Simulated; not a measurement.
# CsPbF3 (Pm-3m): following an unstable mode, part 2 of 3

Aim: this structure of CsPbF3 (Pm-3m) is to be tested for unstable modes, and one is followed downhill.

DFT PBEsol, scalar-relativistic, plane waves, PAW; PAW set soft_1.

So far, highest frequency on the path or at a solved wavevector (cm⁻¹): step 2 (the dispersion) 423. Also lowest frequency on the path (cm⁻¹): step 2 -68.3.

## 6. Relaxation from the frozen mode

Starting from the lowest point found, all atoms and the cell are let go, so that strain and other modes of the same symmetry can join in.

File input.yaml:

```yaml
crystal:
  lattice:
    - [4.8142946559, 4.8142946559, 0.0]
    - [4.8142946559, 0.0, 4.8142946559]
    - [4.8142946559, 0.0, -4.8142946559]
  atoms:
    - { symbol: Cs, position: [0.5, 0.25, 0.75] }
    - { symbol: Cs, position: [0.5, 0.75, 0.25] }
    - { symbol: Pb, position: [0.0, 0.0, 0.0] }
    - { symbol: Pb, position: [0.0, 0.5, 0.5] }
    - { symbol: F, position: [0.0470004821, 0.25, 0.2029995179] }
    - { symbol: F, position: [-0.0470004821, 0.75, 0.7970004821] }
    - { symbol: F, position: [0.5, 0.7029995179, 0.75] }
    - { symbol: F, position: [0.5, 0.2970004821, 0.25] }
    - { symbol: F, position: [0.0470004821, 0.2029995179, 0.7029995179] }
    - { symbol: F, position: [-0.0470004821, 0.7970004821, 0.2970004821] }
kpoints:
  mp_grid: { grid: [6, 6, 6] }
hamiltonian:
  xc: pbesol
  pseudopotentials: { kind: paw, paw: { folder: soft_1 }, xc_functional: pbe }
scf:
  occupations: { method: fixed }
output:
  forces: true
  stress: true
  eigenvalues: true
relax:
  adjacent_minimum: "off"
  f_tol: 0.002
  max_steps: 120
  cell: { stress_tol: 0.03 }
```

The run is started by

```
$ dft run input.yaml --threads 4 --pin off --max-ram 10240MiB --backend cpu --events-out ev --progress --plain --runs-dir out
```

Numbers of over 12 decimals in the logs are rounded to 6 here.

Output:

```text
[...]
Crystal: 10 atoms, lattice volume = 223.166 Å³
Basis set: ecut = 420 eV, 4285 PW (Γ), exchange–correlation on 96×96×96 points (8 copies of the dense FFT grid, shifted against one another)
Bands: 54, of which v1, the nominal top of the filled ones, is band 44 counted from 1 (43 counted from 0)
Symmetry: 12 space group operations
[...]
k-points: 32 of 216
[...]
SCF iter   1: F=—  HF=-39504.588200 eV  |F-HF|=—  |Δ(HF+E_count)|=         —  Δρ=1.25e-1  dr2=2.92e1  ethr=3.10e-3  ⟨swp⟩=5.4  Hψ=6661  notcnv=0  defer=216
[...]
SCF iter   9: F=-39496.966053 eV  HF=-39496.966053 eV  |F-HF|=1.11e-8  |Δ(HF+E_count)|=   4.60e-7  Δρ=2.28e-6  dr2=1.24e-8  ethr=1.14e-10  ⟨swp⟩=15.0  Hψ=10068  notcnv=0
SCF 1 converged in 9 iterations: F = -39496.966053 eV  dr2 = 1.24e-8
[...]
relax step   1: F+E_penalty+E_count = -39496.96605279 eV  Δ(F+E_penalty+E_count) = +0.000e0 eV  max|allowed force component| = 1.969e-2 eV/Å  Δτ_max = 0.0000 Å  P = -0.487 GPa  Ω = 223.166 Å³  (9 SCF iters, dr2 threshold 1.00e-7 eV, accepted)
Crystal: 10 atoms, lattice volume = 219.195 Å³
Basis set: ecut = 420 eV, 4279 PW (Γ), exchange–correlation on 96×96×96 points (8 copies of the dense FFT grid, shifted against one another)
[...]
iter 1 solved again at ethr=1.86e-5 eV; its pass at ethr=3.10e-3 eV (dr2=1.63e-2 eV) is discarded
[...]
SCF iter   6: F=-39496.980207 eV  HF=-39496.980207 eV  |F-HF|=8.64e-9  |Δ(HF+E_count)|=   1.05e-6  Δρ=3.93e-6  dr2=2.07e-8  ethr=1.14e-9  ⟨swp⟩=12.6  Hψ=9610  notcnv=0
SCF 2 converged in 6 iterations: F = -39496.980207 eV  dr2 = 2.07e-8
relax step   2: F+E_penalty+E_count = -39496.98020724 eV  Δ(F+E_penalty+E_count) = -1.415e-2 eV  max|allowed force component| = 2.001e-2 eV/Å  Δτ_max = 0.0291 Å  P = +0.265 GPa  Ω = 219.195 Å³  energy of the carried Pulay correction = +5.079e-3 eV  (6 SCF iters, dr2 threshold 1.00e-6 eV, accepted)
Crystal: 10 atoms, lattice volume = 219.357 Å³
[...]
SCF iter   6: F=-39496.984488 eV  HF=-39496.984488 eV  |F-HF|=7.26e-9  |Δ(HF+E_count)|=   9.43e-7  Δρ=9.35e-6  dr2=1.27e-7  ethr=2.90e-10  ⟨swp⟩=11.8  Hψ=11105  notcnv=0
SCF 3 converged in 6 iterations: F = -39496.984488 eV  dr2 = 1.27e-7
[...]
relax step   3: F+E_penalty+E_count = -39496.98448765 eV  Δ(F+E_penalty+E_count) = -4.280e-3 eV  max|allowed force component| = 9.227e-3 eV/Å  Δτ_max = 0.0290 Å  P = +0.123 GPa  Ω = 219.357 Å³  energy of the carried Pulay correction = +4.871e-3 eV  (6 SCF iters, dr2 threshold 2.55e-7 eV, accepted)
[...]
relax step   4: F+E_penalty+E_count = -39496.98511187 eV  Δ(F+E_penalty+E_count) = -6.242e-4 eV  max|allowed force component| = 7.806e-4 eV/Å  Δτ_max = 0.0175 Å  P = +0.002 GPa  Ω = 219.621 Å³  energy of the carried Pulay correction = +4.530e-3 eV  (6 SCF iters, dr2 threshold 5.12e-8 eV, accepted)
[...]
relax step   5: F+E_penalty+E_count = -39496.98518230 eV  Δ(F+E_penalty+E_count) = -7.043e-5 eV  max|allowed force component| = 1.070e-4 eV/Å  Δτ_max = 0.0023 Å  P = -0.001 GPa  Ω = 219.579 Å³  energy of the carried Pulay correction = +4.584e-3 eV  (7 SCF iters, accepted)
[...]
relax step   6: F+E_penalty+E_count = -39496.98151228 eV  Δ(F+E_penalty+E_count) = +3.670e-3 eV  max|allowed force component| = 1.121e-4 eV/Å  Δτ_max = 0.0000 Å  P = -0.039 GPa  Ω = 219.579 Å³  stress off target by 7.03e-2 GPa  SCF on the basis re-selected at this cell (its energy is not comparable with the rows above)  (5 SCF iters)
[...]
relax step   7: F+E_penalty+E_count = -39496.98189688 eV  Δ(F+E_penalty+E_count) = -3.846e-4 eV  max|allowed force component| = 6.276e-6 eV/Å  Δτ_max = 0.0019 Å  P = -0.000 GPa  Ω = 219.335 Å³  energy of the carried Pulay correction = +3.113e-4 eV  (5 SCF iters, dr2 threshold 1.24e-8 eV, accepted)
Basis set: ecut = 420 eV, 4273 PW (Γ), exchange–correlation on 90×96×90 points (8 copies of the dense FFT grid, shifted against one another)
[...]
SCF iter   5: F=-39496.981634 eV  HF=-39496.981634 eV  |F-HF|=7.28e-12  |Δ(HF+E_count)|=  2.11e-10  Δρ=9.70e-8  dr2=1.73e-11  ethr=1.00e-12  ⟨swp⟩=14.7  Hψ=10097  notcnv=0
SCF 8 converged in 5 iterations: F = -39496.981634 eV  dr2 = 1.73e-11
relax step   8: F+E_penalty+E_count = -39496.98163382 eV  Δ(F+E_penalty+E_count) = +2.631e-4 eV  max|allowed force component| = 1.005e-5 eV/Å  Δτ_max = 0.0000 Å  P = -0.002 GPa  Ω = 219.335 Å³  stress off target by 4.74e-3 GPa  SCF on the basis re-selected at this cell (its energy is not comparable with the rows above)  (5 SCF iters)
[...]
SCF converged after 5 iterations
Free energy (F): -39496.981634 eV
[...]
Internal energy: -39496.981634 eV  (E = F + TS)
E sigma→0 (E₀):  -39496.981634 eV
Fermi energy:    5.402289 eV
[...]
--- Forces (eV/Å), atoms counted from 1 ---
  atom   1  Cs     0.00000000    -0.00000000     0.00000000
  atom   2  Cs    -0.00000000     0.00000000    -0.00000000
  atom   3  Pb    -0.00000000    -0.00000000     0.00000000
  atom   4  Pb    -0.00000000     0.00000000    -0.00000000
  atom   5  F     -0.00000000     0.00001005     0.00001005
  atom   6  F      0.00000000    -0.00001005    -0.00001005
  atom   7  F     -0.00001005    -0.00000000    -0.00001005
  atom   8  F      0.00001005     0.00000000     0.00001005
  atom   9  F     -0.00001005     0.00001005    -0.00000000
  atom  10  F      0.00001005    -0.00001005     0.00000000
  max |Σ_I F_I| component: 1.52e-18 eV/Å
--- Stress (GPa, compression-positive) ---
       -0.001793      -0.001475       0.001475
       -0.001475      -0.001793       0.001475
        0.001475       0.001475      -0.001793
  P = ⅓ Tr σ = -0.0018 GPa (-0.018 kbar)
--- Band table (eV; the first three rows and the last of 32) ---
  k-point 0: bands = [... 40 lower, 2.2397, 2.2397, 2.3796, 5.4023, 8.1523, 8.4341, 8.4341, 10.4234, ... 6 higher]
  k-point 1: bands = [... 40 lower, 2.2289, 2.2364, 2.4712, 5.0833, 8.3849, 8.6457, 8.7968, 10.3352, ... 6 higher]
  k-point 2: bands = [... 40 lower, 2.2112, 2.2388, 2.7733, 4.3539, 8.9709, 9.1941, 9.5526, 10.2170, ... 6 higher]
  k-point 31: bands = [... 40 lower, 2.1540, 2.1540, 3.5386, 3.5386, 9.8960, 9.8960, 9.9286, 9.9286, ... 6 higher]
--- Relaxed structure (6 steps of the walk, 6 accepted, 2 SCFs on fresh bases) ---
  F+E_penalty+E_count = -39496.98163382 eV   max|allowed force component| = 1.005e-5 eV/Å   (the final SCF, on the basis selected at the relaxed cell)
  cell:  # Å, volume = 219.3353 Å³
    - [4.755639, 4.755639, 0.062309]
    - [4.817948, 0.0, 4.817948]
    - [4.755639, -0.062309, -4.755639]
  atoms:
    - { symbol: Cs, position: [0.5, 0.250000, 0.750000] }
    - { symbol: Cs, position: [0.5, 0.750000, 0.250000] }
    - { symbol: Pb, position: [0, 0, 0] }
    - { symbol: Pb, position: [-1.9651164376299768e-19, 0.500000, 0.500000] }
    - { symbol: F, position: [0.058717, 0.25, 0.191283] }
    - { symbol: F, position: [-0.058717, 0.750000, 0.808717] }
    - { symbol: F, position: [0.500000, 0.691283, 0.750000] }
    - { symbol: F, position: [0.5, 0.308717, 0.250000] }
    - { symbol: F, position: [0.058717, 0.191283, 0.691283] }
    - { symbol: F, position: [-0.058717, 0.808717, 0.308717] }
```

It took 49 s on 4 threads of Arm Neoverse V2, shared host; peak memory 0.81 GiB.

The steps of the relaxation:

```
step  energy less that of the first step (eV)  largest force component (eV/Å)  pressure (GPa)  volume (Å³)
   1                                   0.0000                          0.0197           -0.49       223.17
   2                                  -0.0142                          0.0200            0.26       219.20
   3                                  -0.0184                          0.0092            0.12       219.36
   4                                  -0.0191                          0.0008            0.00       219.62
   5                                  -0.0191                          0.0001            0.00       219.58
  6*                                  -0.0155                          0.0001           -0.04       219.58
   7                                  -0.0158                          0.0000            0.00       219.34
  8*                                  -0.0156                          0.0000            0.00       219.34
```

Relaxation steps marked * repeat the geometry before them on a plane-wave basis chosen anew for their cell, so energy and pressure can jump there.

Forces are held to the 12 operations that the run works with; a distortion that breaks them can't arise in this run.

```
conventional cell, symmetrised  before   after  change
                         a (Å)   6.808   6.814  +0.1 %
                         b (Å)   6.808   6.814  +0.1 %
                         c (Å)  16.677  16.366  -1.9 %
              volume (Å³/atom)   22.32   21.93  -1.7 %
```

The atoms that moved most (Å, as changes of fractional coordinates times the final cell):

```
atom      dx      dy      dz  length
  F9  -0.056   0.056   0.000   0.080
  F5   0.000   0.056   0.056   0.080
 F10   0.056  -0.056   0.000   0.080
  F7  -0.056   0.000  -0.056   0.080
  F6   0.000  -0.056  -0.056   0.080
  F8   0.056   0.000   0.056   0.080
```

Final coordinates:

```cif
data_structure
_symmetry_space_group_name_H-M 'P 1'
_symmetry_Int_Tables_number 1
_cell_length_a 6.7258
_cell_length_b 6.8136
_cell_length_c 6.7258
_cell_angle_alpha 90.000
_cell_angle_beta 60.866
_cell_angle_gamma 59.567
_cell_volume 219.34
loop_
_atom_site_label
_atom_site_type_symbol
_atom_site_fract_x
_atom_site_fract_y
_atom_site_fract_z
_atom_site_occupancy
Cs1 Cs 0.50000 0.25000 0.75000 1
Cs2 Cs 0.50000 0.75000 0.25000 1
Pb3 Pb 0.00000 0.00000 0.00000 1
Pb4 Pb 0.00000 0.50000 0.50000 1
F5 F 0.05872 0.25000 0.19128 1
F6 F 0.94128 0.75000 0.80872 1
F7 F 0.50000 0.69128 0.75000 1
F8 F 0.50000 0.30872 0.25000 1
F9 F 0.05872 0.19128 0.69128 1
F10 F 0.94128 0.80872 0.30872 1
```

This step gave:

```yaml
pressure: -0.001793 GPa
gap_on_the_k_mesh: 2.750 eV
volume_per_atom: 21.93 Å³
```

The distorted start has space group R-3c; the relaxation ends in R-3c.

## 7. The new phase in its own primitive cell

The relaxed structure is symmetrised, reduced to its primitive cell and relaxed tightly, as its phonons need.

input.yaml, the sections that differ from step 6:

```yaml
crystal:
  lattice:
    - [3.4068035059, 1.9669189212, 5.4553640995]
    - [-3.4068035059, 1.9669189212, 5.4553640995]
    - [0.0, -3.9338378424, 5.4553640995]
  atoms:
    - { symbol: Cs, position: [0.75, 0.75, 0.75] }
    - { symbol: Cs, position: [0.25, 0.25, 0.25] }
    - { symbol: Pb, position: [0.5, 0.5, 0.5] }
    - { symbol: Pb, position: [0.0, 0.0, 0.0] }
    - { symbol: F, position: [0.75, 0.3087171409, 0.1912828591] }
    - { symbol: F, position: [0.25, 0.6912828591, 0.8087171409] }
    - { symbol: F, position: [0.1912828591, 0.75, 0.3087171409] }
    - { symbol: F, position: [0.8087171409, 0.25, 0.6912828591] }
    - { symbol: F, position: [0.6912828591, 0.8087171409, 0.25] }
    - { symbol: F, position: [0.3087171409, 0.1912828591, 0.75] }
relax:
  adjacent_minimum: "off"
  f_tol: 0.001
  max_steps: 60
  cell: { stress_tol: 0.01 }
# kpoints, hamiltonian, scf, output: as in step 6
```

Output:

```text
[...]
Crystal: 10 atoms, lattice volume = 219.335 Å³
Basis set: ecut = 420 eV, 4273 PW (Γ), exchange–correlation on 90×90×90 points (8 copies of the dense FFT grid, shifted against one another)
Bands: 54, of which v1, the nominal top of the filled ones, is band 44 counted from 1 (43 counted from 0)
Symmetry: 12 space group operations
[...]
k-points: 32 of 216
[...]
- { symbol: Pb, position: [0.5, 0.5, 0.5] }
    - { symbol: Pb, position: [0.0, 0.0, 0.0] }
    - { symbol: F, position: [0.75, 0.3087171409, 0.191283] }
    - { symbol: F, position: [0.250000, 0.6912828591, 0.8087171409] }
    - { symbol: F, position: [0.191283, 0.75, 0.3087171409] }
    - { symbol: F, position: [0.8087171409, 0.250000, 0.691283] }
    - { symbol: F, position: [0.6912828591, 0.8087171409, 0.250000] }
    - { symbol: F, position: [0.308717, 0.191283, 0.75] }
[key lines of the parts left out:]
SCF converged after 5 iterations
Free energy (F): -39496.981634 eV
Fermi energy:    5.402289 eV
P = ⅓ Tr σ = -0.0018 GPa (-0.018 kbar)
```

Run time: 14 s. Hardware: 4 threads; peak memory 0.79 GiB.

Little changed from the start: no atom moved by 0.005 Å and no cell edge by 0.1 %.

Numbers from this step:

| Item | Value |
| --- | --- |
| pressure | -0.001794 GPa |
| direct gap on mesh | 2.750 eV |

The largest force component left is 0.015 meV/Å and the pressure is -0.002 GPa, within the tolerances set. The cell now holds 21.93 Å³/atom.

(Part 2 of 3 ends here.)

[Logs are printed without paths, hosts, clocks, repeated set-up lines and the standing remarks that a program may print on its own settings, such as how far it seeks lower states.]

[Hosts, paths, dates, database ids (printed as entryN), source tags and the programs' standing remarks are cut or masked in the printed files.]
